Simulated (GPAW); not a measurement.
# TiTe2: what the settings do to the optical spectrum

How far do the settings move the optical read-outs of TiTe2?

Program: GPAW 26.7.0. Level of theory: DFT, PBE, plane-wave PAW (GPAW data sets), scalar-relativistic, RPA, optical limit. Results are calculated unless marked as measured.

**1. Starting point**

It takes space group P-3m1 (No. 164, trigonal). The conventional cell has a = 3.777 Å, b = 3.777 Å, c = 6.498 Å, α = 90.00°, β = 90.00°, γ = 120.00°. Nearest to Te lie 3 Ti at 2.77 Å. Ti has 6 Te at 2.77 Å nearest. Farther neighbours and most contacts between anions are not listed.

**2. Ground state**

First the ground state: is it a metal or has it a gap?

This step: DFT, PBE, plane-wave PAW (GPAW data sets), scalar-relativistic, ground state (GPAW 26.7.0).

Contents of gs.py:

```python
from ase import Atoms
from ase.dft.bandgap import bandgap
from gpaw import GPAW, PW, FermiDirac

atoms = Atoms(['Te', 'Te', 'Ti'],
              cell=[[3.77700000, 0.00000000, 0.00000000],
                    [-1.88850000, 3.27097795, 0.00000000],
                    [0.00000000, 0.00000000, 6.49800000]],
              scaled_positions=[[0.33333333, 0.66666667, 0.73720000],
                                [0.66666667, 0.33333333, 0.26280000],
                                [0.00000000, 0.00000000, 0.00000000]],
              pbc=[True, True, True])
atoms.calc = GPAW(mode=PW(450), xc='PBE', kpts={'size': (7, 7, 4), 'gamma': True},
                  occupations=FermiDirac(0.05), maxiter=150, txt='gs.txt')
print('energy (eV)', atoms.get_potential_energy())
print('Fermi level (eV)', atoms.calc.get_fermi_level())
print('valence electrons', atoms.calc.get_number_of_electrons())
print('gap (eV)', bandgap(atoms.calc, output=None)[0])
print('direct gap (eV)', bandgap(atoms.calc, direct=True, output=None)[0])
atoms.calc.write('gs.gpw')
```

Started as:

```sh
> OMP_NUM_THREADS=1 python gs.py
```

Numbers of over 12 decimals in the logs are rounded to 6 here.

The log of the run:

```text
__  _  _
 | _ |_)|_||  |
 |__||  | ||/\| - 26.7.0

Versions:
  Python: 3.12.14
  ASE:    3.29.0
  Numpy:  2.5.5
  Scipy:  1.18.1
  Libxc:  7.0.0

Input parameters:
  mode=PW(ecut=450.000000),
  kpts=MonkhorstPack(size=(7, 7, 4), gamma=True),
  maxiter=150,
  occupations=Occupations(name='fermi-dirac', width=0.05, fixmagmom=False),
  xc=XC(name='PBE')

Diagonalizing LCAO Hamiltonian
Converting LCAO to pw mode

[...]
| band index |      eig [eV] | occ [0-2] |
|          0 |       -50.816 |     2.000 |
|          1 |       -27.078 |     2.000 |
|          2 |       -27.078 |     2.000 |
[...]
|         16 |         9.719 |     0.000 |
|        ... |               |           |
|         18 |        12.600 |     0.000 |

No gap
No difference between direct/indirect transitions

--- standard output ---
energy (eV) -15.146091
Fermi level (eV) 6.634265
valence electrons 24.0
gap (eV) 0.0
direct gap (eV) 0.0
[key lines of the parts left out:]
Converged in 11 steps
Free energy:     -15.151430
dipole moment: (-6.004331, -10.399806, -20.659859)  # |e|*Ang
```

The job ended after 12 s (1 thread of Arm Neoverse V2, shared host; peak memory 0.16 GiB).

This step gave:

```
energy       : -15.15 eV
Fermi energy : 6.634 eV
electrons    : 24
```

There are states at the Fermi level within the smearing, so the occupations stay smeared and the carriers get a Drude term.

**3. Bands for the response**

The response needs many more empty bands than the density does.

This step: DFT, PBE, plane-wave PAW (GPAW data sets), scalar-relativistic, bands at fixed density (GPAW 26.7.0).

Contents of nscf.py:

```python
from ase.dft.bandgap import bandgap
from gpaw import GPAW, FermiDirac

calc = GPAW('gs.gpw').fixed_density(kpts={'size': (14, 14, 8), 'gamma': True}, nbands=37, convergence={'bands': 31},
                                    occupations=FermiDirac(0.05), txt='nscf.txt')
print('gap (eV)', bandgap(calc, output=None)[0])
print('direct gap (eV)', bandgap(calc, direct=True, output=None)[0])
calc.write('full.gpw', mode='all')
```

Started as:

```sh
> OMP_NUM_THREADS=1 python nscf.py
```

The log of the run:

```text
Diagonalizing LCAO Hamiltonian
Converting LCAO to pw mode
convergence criteria:
- Maximum integral of absolute [eigenst]ate change: 4e-08 eV^2 / valence electron
maximum number of iterations: 150

SCF iterations
|iter     |      energy | eigst |  dens |
|iter:   1||             | +2.67 |       |
|iter:   2||             | +0.94 |       |
|iter:   3||             | -0.14 |       |
[...]
|iter:  11||             | -6.58 |       |
|iter:  12||             | -7.20 |       |
|iter:  13||             | -7.73c|       |
SCF steps: 13
  __  _  _
 | _ |_)|_||  |
 |__||  | ||/\| - 26.7.0

Versions:
  Python: 3.12.14
  ASE:    3.29.0
  Numpy:  2.5.5
  Scipy:  1.18.1
  Libxc:  7.0.0

Input parameters:
  mode=PW(ecut=450.000000),
  convergence={'bands': 31},
  gpts=array([20, 20, 32]),
  kpts=MonkhorstPack(size=(14, 14, 8), gamma=True),
  maxiter=150,
  nbands=37,
  occupations=Occupations(name='fermi-dirac', width=0.05, fixmagmom=False),
  parallel={},
  xc=XC(name='PBE')

--- standard output ---
gap (eV) 0.0
direct gap (eV) 0.0
```

It took 2.3 min on 1 thread; peak memory 0.39 GiB.

**4. Dielectric function, RPA**

Local fields let the induced charge screen the field inside the cell, which as a rule lowers ε, most along directions where the density is uneven.

This step: DFT, PBE, plane-wave PAW (GPAW data sets), scalar-relativistic, RPA, optical limit (GPAW 26.7.0).

Contents of df.py:

```python
from gpaw.response.df import DielectricFunction

df = DielectricFunction('full.gpw', frequencies={'type': 'nonlinear', 'domega0': 0.03, 'omega2': 8},
                        ecut=50,
                        eta=0.15,
                        nbands=31,
                        rate=0.05,
                        txt='df.txt')
for direction in ['x', 'z']:
    df.get_dielectric_function(xc='RPA', direction=direction, filename=f'df_{direction}.csv')
```

Started as:

```sh
> OMP_NUM_THREADS=1 python df.py
```

The log of the run:

```text
Using integrator: PointIntegrator
NonLinearFrequencyDescriptor(from 0.000 to 75.033 eV, 513 points)
Nonperiodic BCs:  [False False False]
Using integrator: PointIntegrator
NonLinearFrequencyDescriptor(from 0.000 to 75.033 eV, 513 points)
Nonperiodic BCs:  [False False False]
Using integrator: PointIntegrator

Calculating chi0 body with:
    Ground state adapter containing:
    Number of spins: 1
    Number of kpoints: 1568
    Number of irreducible kpoints: 168
    Number of completely occupied states: 9
    Number of partially occupied states: 13

[...]
Integral kind: spectral function wings

Calculating drude chi0 with:
    Number of frequency points:513
    Plasma frequency decay rate: 0.05 eV

    Ground state adapter containing:
    Number of spins: 1
    Number of kpoints: 1568
    Number of irreducible kpoints: 168
    Number of completely occupied states: 9
    Number of partially occupied states: 13

Symmetries of q_c:
    Direct symmetries (Uq -> q): 12
    Indirect symmetries (TUq -> q): 0
In total 12 allowed symmetries.

168 groups of equivalent kpoints. 89.285714% reduction.

Integral kind: intraband
Plasma frequency:
[[3.35+0.j 0.  -0.j 0.  +0.j]
 [0.  -0.j 3.35+0.j 0.  +0.j]
 [0.  +0.j 0.  -0.j 2.44-0.j]]
```

It took 26 s on 1 thread; peak memory 0.35 GiB.

The Im ε has structure finer than the step of the table below, so its rows give means over 0.5 eV, whole bins alone (the curve runs from 0.305 to 15.7 eV). Peaks (eV: height): E ∥ x 0.75: 37.9; E ∥ z 2.74: 8.72, 3.76: 8.62, 6.82: 6.60.

Sum at mesh points, not converged in k. Table of Im ε by photon energy; means over each step:

```tsv
photon energy (eV)	E ∥ x	E ∥ z
1.0	30.8	8.48
1.5	14.8	7.75
2.0	11.2	7.67
2.5	9.78	8.09
3.0	9.51	7.90
3.5	8.88	7.88
4.0	8.55	8.33
4.5	7.32	7.79
5.0	5.58	6.21
5.5	4.28	5.90
6.0	3.45	5.01
6.5	3.89	5.63
7.0	5.04	6.46
7.5	5.79	5.88
8.0	4.92	4.74
8.5	3.63	3.84
9.0	3.36	3.32
9.5	2.70	2.92
10.0	2.19	2.44
10.5	1.88	2.20
11.0	1.64	2.00
11.5	1.49	1.93
12.0	1.48	1.78
12.5	1.28	1.48
13.0	1.11	1.27
13.5	1.09	1.19
14.0	1.01	1.02
14.5	0.986	0.979
15.0	0.975	0.946
```

**5. Broadening, 0.5 eV**

The broadening is typed; it stands in for lifetimes and for the finite mesh, and it sets peak heights.

Contents of df.py:

```python
from gpaw.response.df import DielectricFunction

df = DielectricFunction('full.gpw', frequencies={'type': 'nonlinear', 'domega0': 0.03, 'omega2': 8},
                        ecut=50,
                        eta=0.5,
                        nbands=31,
                        rate=0.05,
                        txt='df.txt')
for direction in ['x']:
    df.get_dielectric_function(xc='RPA', direction=direction, filename=f'df_{direction}.csv')
```

Started as:

```sh
> OMP_NUM_THREADS=1 python df.py
```

The log of the run:

```text
Using integrator: PointIntegrator
NonLinearFrequencyDescriptor(from 0.000 to 75.033 eV, 513 points)
Nonperiodic BCs:  [False False False]
Using integrator: PointIntegrator
NonLinearFrequencyDescriptor(from 0.000 to 75.033 eV, 513 points)
Nonperiodic BCs:  [False False False]
Using integrator: PointIntegrator

Calculating chi0 body with:
    Ground state adapter containing:
    Number of spins: 1
    Number of kpoints: 1568
    Number of irreducible kpoints: 168
    Number of completely occupied states: 9
    Number of partially occupied states: 13

[...]
Integral kind: spectral function wings

Calculating drude chi0 with:
    Number of frequency points:513
    Plasma frequency decay rate: 0.05 eV

    Ground state adapter containing:
    Number of spins: 1
    Number of kpoints: 1568
    Number of irreducible kpoints: 168
    Number of completely occupied states: 9
    Number of partially occupied states: 13

Symmetries of q_c:
    Direct symmetries (Uq -> q): 12
    Indirect symmetries (TUq -> q): 0
In total 12 allowed symmetries.

168 groups of equivalent kpoints. 89.285714% reduction.

Integral kind: intraband
Plasma frequency:
[[3.35+0.j 0.  -0.j 0.  +0.j]
 [0.  -0.j 3.35+0.j 0.  +0.j]
 [0.  +0.j 0.  -0.j 2.44-0.j]]
```

Run time: 26 s. Hardware: 1 thread; peak memory 0.35 GiB.

The runs together. Im ε against photon energy; read off at these points:

```tsv
photon energy (eV)	base run	broadening, 0.5 eV
0.50	33.1	24.0
0.75	37.9	21.3
1.00	30.9	19.9
1.50	14.0	14.1
2.00	10.9	10.9
2.50	9.37	9.51
3.00	9.53	8.83
3.50	8.88	8.27
4.00	8.54	7.72
4.50	7.27	6.75
5.00	5.52	5.57
5.50	4.25	4.59
6.00	3.50	4.03
6.50	3.88	4.15
7.00	4.98	4.65
7.44	5.82	4.92
7.50	5.90	4.91
8.00	4.87	4.44
8.50	3.53	3.70
9.00	3.45	3.24
9.50	2.71	2.74
10.00	2.21	2.30
10.50	1.87	1.99
11.00	1.62	1.75
11.50	1.48	1.59
12.00	1.51	1.48
12.50	1.28	1.33
13.00	1.11	1.20
13.50	1.09	1.12
14.00	1.01	1.05
14.50	0.985	0.999
15.00	0.984	0.943
15.50	0.804	0.838
```

The Im ε (base run) has a distinct peak at 0.748 eV. 

**6. Fewer bands**

Transitions reach only as high as the empty bands summed, and the bands left out also lower the static response.

df.py: that of step 5 with these lines changed.

```diff
@@ -4,4 +4,4 @@
                         ecut=50,
-                        eta=0.5,
-                        nbands=31,
+                        eta=0.15,
+                        nbands=18,
                         rate=0.05,
```

Started as:

```sh
> OMP_NUM_THREADS=1 python df.py
```

The log of the run:

```text
Using integrator: PointIntegrator
NonLinearFrequencyDescriptor(from 0.000 to 64.253 eV, 496 points)
Nonperiodic BCs:  [False False False]
Using integrator: PointIntegrator
NonLinearFrequencyDescriptor(from 0.000 to 64.253 eV, 496 points)
Nonperiodic BCs:  [False False False]
Using integrator: PointIntegrator

Calculating chi0 body with:
    Ground state adapter containing:
    Number of spins: 1
    Number of kpoints: 1568
    Number of irreducible kpoints: 168
    Number of completely occupied states: 9
    Number of partially occupied states: 13

[...]
Integral kind: spectral function wings

Calculating drude chi0 with:
    Number of frequency points:496
    Plasma frequency decay rate: 0.05 eV

    Ground state adapter containing:
    Number of spins: 1
    Number of kpoints: 1568
    Number of irreducible kpoints: 168
    Number of completely occupied states: 9
    Number of partially occupied states: 13

Symmetries of q_c:
    Direct symmetries (Uq -> q): 12
    Indirect symmetries (TUq -> q): 0
In total 12 allowed symmetries.

168 groups of equivalent kpoints. 89.285714% reduction.

Integral kind: intraband
Plasma frequency:
[[3.35+0.j 0.  -0.j 0.  +0.j]
 [0.  -0.j 3.35+0.j 0.  +0.j]
 [0.  +0.j 0.  -0.j 2.44-0.j]]
```

It took 16 s on 1 thread; peak memory 0.35 GiB.

The runs together. Im ε against photon energy; read off at these points:

```tsv
photon energy (eV)	base run	fewer bands
0.50	33.1	33.1
0.75	37.9	37.9
1.00	30.9	31.1
1.50	14.0	14.1
2.00	10.9	10.9
2.50	9.37	9.36
3.00	9.53	9.54
3.50	8.88	8.94
4.00	8.54	8.69
4.50	7.27	7.44
5.00	5.52	5.50
5.50	4.25	-
6.00	3.50	-
6.50	3.88	-
7.00	4.98	-
7.50	5.90	-
8.00	4.87	-
8.50	3.53	-
9.00	3.45	-
9.50	2.71	-
10.00	2.21	-
10.50	1.87	-
11.00	1.62	-
11.50	1.48	-
12.00	1.51	-
12.50	1.28	-
13.00	1.11	-
13.50	1.09	-
14.00	1.01	-
14.50	0.985	-
15.00	0.984	-
15.50	0.804	-
```

The Im ε (base run) has a distinct peak at 0.748 eV. 

**7. Local-field cutoff, 100 eV**

Local fields come from the short-wavelength part of the response; the cutoff sets how many plane waves describe it.

Contents of df.py:

```python
from gpaw.response.df import DielectricFunction

df = DielectricFunction('full.gpw', frequencies={'type': 'nonlinear', 'domega0': 0.03, 'omega2': 8},
                        ecut=100,
                        eta=0.15,
                        nbands=31,
                        rate=0.05,
                        txt='df.txt')
for direction in ['z']:
    df.get_dielectric_function(xc='RPA', direction=direction, filename=f'df_{direction}.csv')
```

Started as:

```sh
> OMP_NUM_THREADS=1 python df.py
```

The log of the run:

```text
Using integrator: PointIntegrator
NonLinearFrequencyDescriptor(from 0.000 to 75.033 eV, 513 points)
Nonperiodic BCs:  [False False False]
Using integrator: PointIntegrator
NonLinearFrequencyDescriptor(from 0.000 to 75.033 eV, 513 points)
Nonperiodic BCs:  [False False False]
Using integrator: PointIntegrator

Calculating chi0 body with:
    Ground state adapter containing:
    Number of spins: 1
    Number of kpoints: 1568
    Number of irreducible kpoints: 168
    Number of completely occupied states: 9
    Number of partially occupied states: 13

[...]
Integral kind: spectral function wings

Calculating drude chi0 with:
    Number of frequency points:513
    Plasma frequency decay rate: 0.05 eV

    Ground state adapter containing:
    Number of spins: 1
    Number of kpoints: 1568
    Number of irreducible kpoints: 168
    Number of completely occupied states: 9
    Number of partially occupied states: 13

Symmetries of q_c:
    Direct symmetries (Uq -> q): 12
    Indirect symmetries (TUq -> q): 0
In total 12 allowed symmetries.

168 groups of equivalent kpoints. 89.285714% reduction.

Integral kind: intraband
Plasma frequency:
[[3.35+0.j 0.  -0.j 0.  +0.j]
 [0.  -0.j 3.35+0.j 0.  +0.j]
 [0.  +0.j 0.  -0.j 2.44-0.j]]
```

Elapsed: 34 s, on 1 thread; peak memory 0.94 GiB.

The Im ε has structure finer than the step of the table below, so its rows give means over 0.5 eV, whole bins alone (the curve runs from 0.305 to 15.7 eV). Peaks (eV: height): base run 2.74: 8.72, 3.76: 8.62, 6.82: 6.60; local-field cutoff, 100 eV 2.74: 8.69, 3.76: 8.45, 7.21: 6.49.

The runs together. Im ε against photon energy; means over each step:

```tsv
photon energy (eV)	base run	local-field cutoff, 100 eV
1.0	8.48	8.51
1.5	7.75	7.80
2.0	7.67	7.73
2.5	8.09	8.11
3.0	7.90	7.86
3.5	7.88	7.77
4.0	8.33	8.13
4.5	7.79	7.60
5.0	6.21	6.12
5.5	5.90	5.83
6.0	5.01	4.96
6.5	5.63	5.53
7.0	6.46	6.36
7.5	5.88	5.83
8.0	4.74	4.72
8.5	3.84	3.84
9.0	3.32	3.30
9.5	2.92	2.91
10.0	2.44	2.43
10.5	2.20	2.20
11.0	2.00	2.00
11.5	1.93	1.93
12.0	1.78	1.80
12.5	1.48	1.49
13.0	1.27	1.28
13.5	1.19	1.20
14.0	1.02	1.03
14.5	0.979	0.981
15.0	0.946	0.949
```

**8. Outcome**

**Reading.** The carriers' damping of 0.05 eV is typed, not computed; it shapes the response at the lowest energies. Spin-orbit coupling is left out although heavy atoms are present. The curves end at 16 eV, about where the summed bands run out. In this version of GPAW the matrix elements of the optical limit are incomplete, which can lower ε − 1 by up to a tenth where first-row anions or d states rule, and shift it by more in d metals. GPAW's carrier term has the form −ωp²/(ω + i·rate)², which damps like twice the rate and fails at low energy, so the curves leave the lowest energies out. In the base run the sum runs over mesh points 0.14 Å⁻¹ apart with no interpolation, so peaks are partly noise of the mesh, and the Drude plasma energy, a sum over the Fermi surface, isn't converged.

[Machine, clock and banner lines and Python warnings are left out of the logs.]

[Logs are printed without paths, hosts, clocks, repeated set-up lines and the standing remarks that a program may print on its own settings, such as how far it seeks lower states.]

[Hosts, paths, dates, database ids (printed as entryN), source tags and the programs' standing remarks are cut or masked in the printed files.]
